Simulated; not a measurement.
# hypothetical ScV2Pb2: which magnetic order is lowest, part 2 of 2

Wanted: the moments of hypothetical ScV2Pb2 and the energy of each order that was tried.

Plane-wave spin-polarised DFT; first run at LDA; each input names its own settings.

So far: The structure; Coarse relaxation; Relaxation.

**3. Relaxation (continued)**

Level of this step: LDA; plane-wave spin-polarised DFT, collinear, default PAW files, relaxation of atoms and cell.

The steps of the relaxation:

```csv
step,energy less that of the first step (eV),largest force component (eV/Å),pressure (GPa),volume (Å³)
1,0.0000,0.0326,0.15,96.57
2,0.0004,0.0984,-0.18,96.97
3,-0.0003,0.0018,-0.01,96.73
4,-0.0004,0.0080,-0.05,96.77
5,-0.0005,0.0006,-0.07,96.78
6,-0.0005,0.0005,0.00,96.71
7*,-0.0006,0.0005,0.00,96.71
```

Relaxation steps marked * repeat the geometry before them on a plane-wave basis chosen anew for their cell, so energy and pressure can jump there. Relaxation step 2 was tried and not accepted.

The run keeps the 16 symmetry operations that it works with, so distortions that break them were not tested.

```csv
"conventional cell, symmetrised",before,after,change
a (Å),3.744,3.733,-0.3 %
b (Å),3.744,3.733,-0.3 %
c (Å),13.778,13.879,+0.7 %
volume (Å³/atom),19.31,19.34,+0.2 %
```

The relaxed structure:

```cif
data_structure
_symmetry_space_group_name_H-M 'P 1'
_symmetry_Int_Tables_number 1
_cell_length_a 7.4248
_cell_length_b 7.4248
_cell_length_c 7.4248
_cell_angle_alpha 150.879
_cell_angle_beta 150.879
_cell_angle_gamma 41.652
_cell_volume 96.71
loop_
_atom_site_label
_atom_site_type_symbol
_atom_site_fract_x
_atom_site_fract_y
_atom_site_fract_z
_atom_site_occupancy
Sc1 Sc 0.00000 0.00000 0.00000 1
V2 V 0.75000 0.25000 0.50000 1
V3 V 0.25000 0.75000 0.50000 1
Pb4 Pb 0.60706 0.60706 0.00000 1
Pb5 Pb 0.39294 0.39294 0.00000 1
```

The cell grew by 0.2 % in volume.

**4. Order 1, typed as ferro ++**

The first start has every moment pointing the same way.

Input file input.yaml:

```yaml
crystal:
  lattice:
    - [-1.86658183, 1.86658183, 6.93965602]
    - [1.86658183, -1.86658183, 6.93965602]
    - [1.86658183, 1.86658183, -6.93965602]
  atoms:
    - { symbol: Sc, position: [0.0, 0.0, 0.0] }
    - { symbol: V, position: [0.75, 0.25, 0.5], spin: 1.5 }
    - { symbol: V, position: [0.25, 0.75, 0.5], spin: 1.5 }
    - { symbol: Pb, position: [0.6070562, 0.6070562, 0.0] }
    - { symbol: Pb, position: [0.3929438, 0.3929438, 0.0] }
magnetization:
  spin_polarized: true
kpoints:
  mp_grid: { grid: [14, 14, 14] }
hamiltonian:
  xc: lda
scf:
  occupations: { method: fermi_dirac, width: 0.15 }
  lower_state_search: "off"
checkpoint:
  write: ground.run
  compress: false
  write_wavefunctions: false
  write_every: 100000
```

On the command line:

```sh
dft run input.yaml --threads 2 --pin off --max-ram 5120MiB --backend cpu --events-out ev --progress --plain --runs-dir out
```

Numbers of over 12 decimals in the logs are rounded to 6 here.

Output:

```text
[...]
Crystal: 5 atoms, lattice volume = 96.715 Å³
Basis set: ecut = 420 eV, 1891 PW (Γ), FFT grids on a1+a3, a2+a3, a3
Bands: 42, of which v1, the nominal top of the filled ones, is band 33 counted from 1 (32 counted from 0)
Symmetry: 16 space group operations
[...]
k-points: 244 of 2744
[...]
Starting moments: Σ|m| = 3 μB on 2 of 5 sites
[...]
SCF iter   1: F=—  HF=-31017.402530 eV  |F-HF|=—  |Δ(HF+E_count)|=         —  Δρ=7.95e-2 (↑3.73e-2 ↓7.95e-2)  dr2=4.04e1  dr2_m=6.46e-1  M=1.569 μB ∫|m|=2.077 μB  β_m=0.30  ethr=3.10e-3  ⟨swp⟩=6.5  Hψ=81071  notcnv=0
[...]
SCF iter  19: F=-31013.727133 eV  HF=-31013.727133 eV  |F-HF|=1.52e-9  |Δ(HF+E_count)|=  1.49e-10  Δρ=4.86e-7 (↑4.86e-7 ↓3.82e-7)  dr2=1.58e-9  dr2_m=2.95e-11  M=-0.000 μB ∫|m|=0.000 μB  ethr=7.41e-12  ⟨swp⟩=1.0  Hψ=43600  notcnv=0
[...]
SCF 1 converged in 19 iterations: F = -31013.727133 eV  dr2 = 1.58e-9
[...]
SCF converged after 19 iterations
Magnetization: -0.0000 μB (32.5000 up, 32.5000 down)
Absolute magnetization: 0.0000 μB (∫|ρ↑−ρ↓|, with the PAW one-centre terms)
[...]
Per-site moments (μB) at R_I (Å): [(-3.132615792148973e-6, 1.249545), (-2.0528086645950217e-6, 1.088895), (-2.0528086646678357e-6, 1.088895), (1.7497130300787595e-7, 1.123654), (1.7497130309712456e-7, 1.123654)]
Free energy (F): -31013.727133 eV
[...]
Internal energy: -31013.422729 eV  (E = F + TS)
E sigma→0 (E₀):  -31013.574931 eV
Entropy (-TS):   -0.304403 eV (-60.881 meV/atom)
Fermi energy:    14.184160 eV
[...]
```

It took 1.7 min on 2 threads of Arm Neoverse V2, shared host; peak memory 1.3 GiB.

The site moment vanishes on all atoms.

The run ends non-magnetic by the rule used here (no moment over 0.15 μB; the largest is 0.000).

**5. Run 2 (antiferro +−)**

Opposed moments come next; the k mesh has the same density, so that energies compare.

Changes to input.yaml since step 4:

```diff
@@ -8,3 +8,3 @@
     - { symbol: V, position: [0.75, 0.25, 0.5], spin: 1.5 }
-    - { symbol: V, position: [0.25, 0.75, 0.5], spin: 1.5 }
+    - { symbol: V, position: [0.25, 0.75, 0.5], spin: -1.5 }
     - { symbol: Pb, position: [0.6070562, 0.6070562, 0.0] }
```

Output:

```text
[...]
Crystal: 5 atoms, lattice volume = 96.715 Å³
Basis set: ecut = 420 eV, 1891 PW (Γ), FFT grids on a1+a3, a2+a3, a3
Bands: 42, of which v1, the nominal top of the filled ones, is band 33 counted from 1 (32 counted from 0)
Symmetry: 8 space group operations
[...]
k-points: 244 of 2744 (time reversal used)
[...]
Starting moments: Σ|m| = 3 μB on 2 of 5 sites
Starting magnetic order: antiferromagnet; an inversion exchanges its spin sublattices: spin-degenerate at every k-point
[...]
SCF iter   1: F=—  HF=-31017.684325 eV  |F-HF|=—  |Δ(HF+E_count)|=         —  Δρ=5.62e-2 (↑5.62e-2 ↓5.62e-2)  dr2=3.82e1  dr2_m=1.24e-1  M=0.000 μB ∫|m|=2.780 μB  β_m=0.30  ethr=3.10e-3  ⟨swp⟩=6.5  Hψ=81921  notcnv=0
[...]
SCF iter  27: F=-31013.727133 eV  HF=-31013.727133 eV  |F-HF|=6.18e-11  |Δ(HF+E_count)|=   1.01e-9  Δρ=1.65e-7 (↑1.33e-7 ↓1.65e-7)  dr2=1.25e-10  dr2_m=5.82e-12  M=-0.000 μB ∫|m|=0.000 μB  ethr=3.21e-12  ⟨swp⟩=1.3  Hψ=53048  notcnv=0
[...]
SCF 1 converged in 27 iterations: F = -31013.727133 eV  dr2 = 1.25e-10
[...]
SCF converged after 27 iterations
Magnetization: -0.0000 μB (32.5000 up, 32.5000 down)
Absolute magnetization: 0.0000 μB (∫|ρ↑−ρ↓|, with the PAW one-centre terms)
[...]
Per-site moments (μB) at R_I (Å): [(1.6132880600216108e-7, 1.249545), (5.776049398048835e-7, 1.088895), (-2.03446365465455e-6, 1.088895), (1.7556026663600624e-8, 1.123654), (1.7556026839108905e-8, 1.123654)]
Free energy (F): -31013.727133 eV
[...]
Internal energy: -31013.422729 eV  (E = F + TS)
E sigma→0 (E₀):  -31013.574931 eV
Entropy (-TS):   -0.304404 eV (-60.881 meV/atom)
Fermi energy:    14.184166 eV
[...]
```

It took 3.8 min on 2 threads; peak memory 1.4 GiB.

The site moment vanishes on all atoms.

The run ends non-magnetic by the rule used here (no moment over 0.15 μB; the largest is 0.000).

**6. Summary of results**

```yaml
lowest_state_found: non-magnetic
starts_that_kept_a_moment: 0 of 2
```

What this shows: None of the 2 starts keeps a moment, so these runs find no magnetism at this level; orders in larger cells may still exist. The runs' energies spread over under 0.001 meV an atom. Over both relaxations the volume changed by +0.3 %. The shortest V–V distance went from 2.94 to 2.64 Å.

To bear in mind: Only free energies at a smearing of 0.15 eV are compared; with states at the Fermi level the differences shift at zero width. Only the starts of this study were tried; further patterns, canted and longer-period orders are not in the ranking. The program's own search for lower states was off in the run that this rests on. The compound is invented; its stability against other structures was not tested.

[Logs and program files are shortened in this print: banners, set-up blocks, solver, clock and traceback lines can be left out without a mark of their own.]

[Logs are printed without paths, hosts, clocks, repeated set-up lines and the standing remarks that a program may print on its own settings, such as how far it seeks lower states.]

[Hosts, paths, dates, database ids (printed as entryN), source tags and the programs' standing remarks are cut or masked in the printed files.]

[Where a cell is said to come from a database of computed structures, the database is the Materials Project.]
